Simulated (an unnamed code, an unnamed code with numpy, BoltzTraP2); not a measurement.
# NiO: deformation potentials from strained cells, part 2 of 2

Wanted: volume and shear deformation potentials of NiO, with elastic constants from the same runs.

unnamed code; DFT PBEsol+U, scalar-relativistic, plane waves, PAW.

So far. Step 5 (Strained cell: uniform, -0.5 %): The pressure is 7.77 GPa. Step 5 (Strained cell: uniform, -0.5 %): The run ends at a pressure of 7.77 GPa.

### Step 8. Strained cell: shear along [111], +0.5 % (continued)

From the run's Fermi level; bands 1 to 24 are filled; both spin channels merged, filled and empty levels each in order. Levels at the listed points:

| k1 | k2 | k3 | band 22 (eV) | band 23 (eV) | band 24 (eV) | band 25 (eV) | band 26 (eV) | band 27 (eV) |
| --- | --- | --- | --- | --- | --- | --- | --- | --- |
| 0 | 0 | 0 | -2.502 | -2.384 | -2.384 | 0.9908 | 0.9908 | 1.201 |
| 0 | 0.5 | 0 | -3.36 | -1.002 | -0.9996 | 3.349 | 3.378 | 5.08 |
| 0.5 | 0 | 0 | -3.36 | -1.002 | -0.9996 | 3.349 | 3.378 | 5.08 |
| 0 | 0 | 0.5 | -3.36 | -1.002 | -0.9996 | 3.349 | 3.378 | 5.08 |
| 0.5 | 0.5 | 0.5 | -3.345 | -0.9908 | -0.9908 | 3.334 | 3.334 | 5.224 |

The cell carries a net spin moment of 2.00 μB and an absolute one of 2.01 μB.

### Step 9. Strained cell: shear along [111], -0.5 %

The opposite sign, so that central differences cancel the even orders.

The cell differs from the one that the last finished run ended in (a 2.965 → 2.935 Å, b 2.965 → 2.935 Å, c 2.965 → 2.935 Å, α 59.3 → 60.7°, β 59.3 → 60.7°, γ 59.3 → 60.7°).

Input file input.yaml:

```yaml
crystal:
  lattice:
    - [-0.02085902, 2.07547249, 2.07547249]
    - [2.07547249, -0.02085902, 2.07547249]
    - [2.07547249, 2.07547249, -0.02085902]
  atoms:
    - { symbol: Ni, position: [0.0, 0.0, 0.0], spin: 1.88 }
    - { symbol: O, position: [0.5, 0.5, 0.5], spin: 0.24 }
kpoints:
  mp_grid: { grid: [10, 10, 10] }
hamiltonian:
  xc: pbesol
  hubbard: { sites: [{ species: Ni, l: d, u_eff: 6.2 }] }
scf:
  occupations: { method: gaussian, width: 0.01 }
  n_extra_bands: 7
output:
  forces: true
  stress: true
  eigenvalues: true
  populations: true
  eigenstates:
    kpoints:
      - [0.0, 0.0, 0.0]
      - [0.0, 0.5, 0.0]
      - [0.5, 0.0, 0.0]
      - [0.0, 0.0, 0.5]
      - [0.5, 0.5, 0.5]
  write_potential: true
  volumetric_format: npy
magnetization:
  spin_polarized: true
```

Run with:

```bash
$ dft run input.yaml --threads 4 --pin off --max-ram 9216MiB --backend cpu --events-out ev --progress --plain --runs-dir out
```

Numbers of over 12 decimals in the logs are rounded to 6 here.

Output:

```text
[...]
Crystal: 2 atoms, lattice volume = 18.150 Å³
Basis set: ecut = 420 eV, 337 PW (Γ), exchange–correlation on 40×40×40 points (8 copies of the dense FFT grid, shifted against one another)
Bands: 19, of which v1, the nominal top of the filled ones, is band 12 counted from 1 (11 counted from 0)
Symmetry: 12 space group operations
[...]
k-point 115 ↓: bands = [... 8 lower, 11.2522, 11.2522, 11.2655, 18.0516, 18.0516, 19.8956, 25.1505, 28.2536, ... 3 higher]
Occupation matrices written to <dir>
--- Löwdin populations: 2 sites ---
  site symbol       q [e]    m [muB]
     0     Ni     16.8028     1.7116
     1      O      7.0692     0.2839
  spilling = 0.005332 (of n_electrons = 24.000000)
[key lines of the parts left out:]
SCF converged after 17 iterations
Magnetization: 2.0000 μB (13.0000 up, 11.0000 down)
Free energy (F): -6363.180582 eV
Fermi energy:    14.671585 eV
P = ⅓ Tr σ = 4.2811 GPa (42.811 kbar)
```

The job ended after 7.2 s (4 threads of Arm Neoverse V1, shared host; peak memory 0.6 GiB; 25 s of CPU time).

From the run's Fermi level; bands 1 to 24 are filled; both spin channels merged, filled and empty levels each in order. Levels at the listed points:

| k1 | k2 | k3 | band 22 (eV) | band 23 (eV) | band 24 (eV) | band 25 (eV) | band 26 (eV) | band 27 (eV) |
| --- | --- | --- | --- | --- | --- | --- | --- | --- |
| 0 | 0 | 0 | -2.46 | -2.46 | -2.345 | 0.9926 | 0.9926 | 1.202 |
| 0 | 0.5 | 0 | -3.326 | -0.9963 | -0.9927 | 3.336 | 3.365 | 5.152 |
| 0.5 | 0 | 0 | -3.326 | -0.9963 | -0.9927 | 3.336 | 3.365 | 5.152 |
| 0 | 0 | 0.5 | -3.326 | -0.9963 | -0.9927 | 3.336 | 3.365 | 5.152 |
| 0.5 | 0.5 | 0.5 | -3.406 | -1.004 | -1.004 | 3.38 | 3.38 | 5.016 |

The cell carries a net spin moment of 2.00 μB and an absolute one of 2.01 μB.

### Step 10. Deformation potentials

Levels of different cells share no zero. Differences between bands need none; single edges are taken against the potential at the nuclei.

This step: DFT PBEsol+U, scalar-relativistic, plane waves, PAW (unnamed code with numpy post-processing).

This step gave:

| Quantity | Value |
| --- | --- |
| bulk modulus | 224.6 GPa |
| conduction volume potential | 0.301 eV, from the electrostatic potential at the nuclei |
| valence volume potential | -2.341 eV, from the electrostatic potential at the nuclei |
| C11 | 412.4 GPa |
| C12 | 130.9 GPa |
| C44 | 87.1 GPa |
| effective acoustic potentials | 0.3 eV, electrons, as the scattering model takes them: the volume part, with a shear part where a uniaxial potential or b and d were obtained; below cubic symmetry the r.m.s. over the strain directions that were run, each counted once |
| volume deformation potential of the gap | 2.642 eV, dE_gap/dlnV |
| pressure coefficient of the gap | -11.8 meV/GPa |

Central differences at +-0.005; hydro per unit volume strain; trig: xy = yz = xz; mean over a degenerate set; potential at the nuclei: smooth potential under a Gaussian of 0.2 Å, mean over atoms; neither reference gives absolute potentials. Deformation, by row:

```csv
strain,band,point,kx (Å⁻¹),ky (Å⁻¹),kz (Å⁻¹),"dE/d(strain), from the electrostatic potential at the nuclei (eV)",the same from the deepest semicore band (eV),lowest branch less the mean (eV),highest branch less the mean (eV)
hydro,conduction,Γ,0,0,0,0.301,-,0,0
hydro,valence,L,-0.753,0.753,-0.753,-2.341,-,0,0
zz,conduction,Γ,0,0,0,0.284,-,-0.289,0.289
zz,valence,L,-0.753,0.753,-0.753,-2.355,-,-3.431,3.431
trig,conduction,Γ,0,0,0,-0.009,-,0,0
trig,valence,L,-0.753,0.753,-0.753,-0.485,-,-0.33,0.33
trig,valence,L,-0.753,-0.753,-0.753,1.499,-,0,0
```

One per cent more volume, by uniform scaling, moves the gap of 1.99 eV by +26 meV.

### Step 11. What came out

```
bulk modulus                            : 224.6 GPa
conduction volume potential             : 0.301 eV, from the electrostatic potential at the nuclei
valence volume potential                : -2.341 eV, from the electrostatic potential at the nuclei
C11                                     : 412.4 GPa
C12                                     : 130.9 GPa
C44                                     : 87.1 GPa
effective acoustic potentials           : 0.3 eV, electrons, as the scattering model takes them: the volume part, with a shear part where a uniaxial potential or b and d were obtained; below cubic symmetry the r.m.s. over the strain directions that were run, each counted once
volume deformation potential of the gap : 2.642 eV, dE_gap/dlnV
pressure coefficient of the gap         : -11.8 meV/GPa
```

The gap changes by 2.64 eV per unit of uniform volume strain, and by -12 meV per GPa of hydrostatic pressure. Uniform shrinking of the cell narrows the gap. Differences between bands need no reference. Shifts of a single edge depend on the reference, and the one used here is not absolute. The cell is held at the given size, where this functional leaves a pressure of 4.3 GPa; gaps, masses and elastic constants belong to that cell. The cell carries a net moment that comes from the starting order; the ground state may order otherwise, with other bands. Heavy hole masses rest on level differences of a few meV, which the changing plane-wave count disturbs at this cutoff; they can be off by a quarter. With a net moment the two band edges can belong to opposite spins, so this gap need not be an optical one.

[Launcher and loader lines and one remark on files are left out of these logs.]

[Logs are printed without paths, hosts, clocks, repeated set-up lines and the standing remarks that a program may print on its own settings, such as how far it seeks lower states.]

[Hosts, paths, dates, database ids (printed as entryN), source tags and the programs' standing remarks are cut or masked in the printed files.]
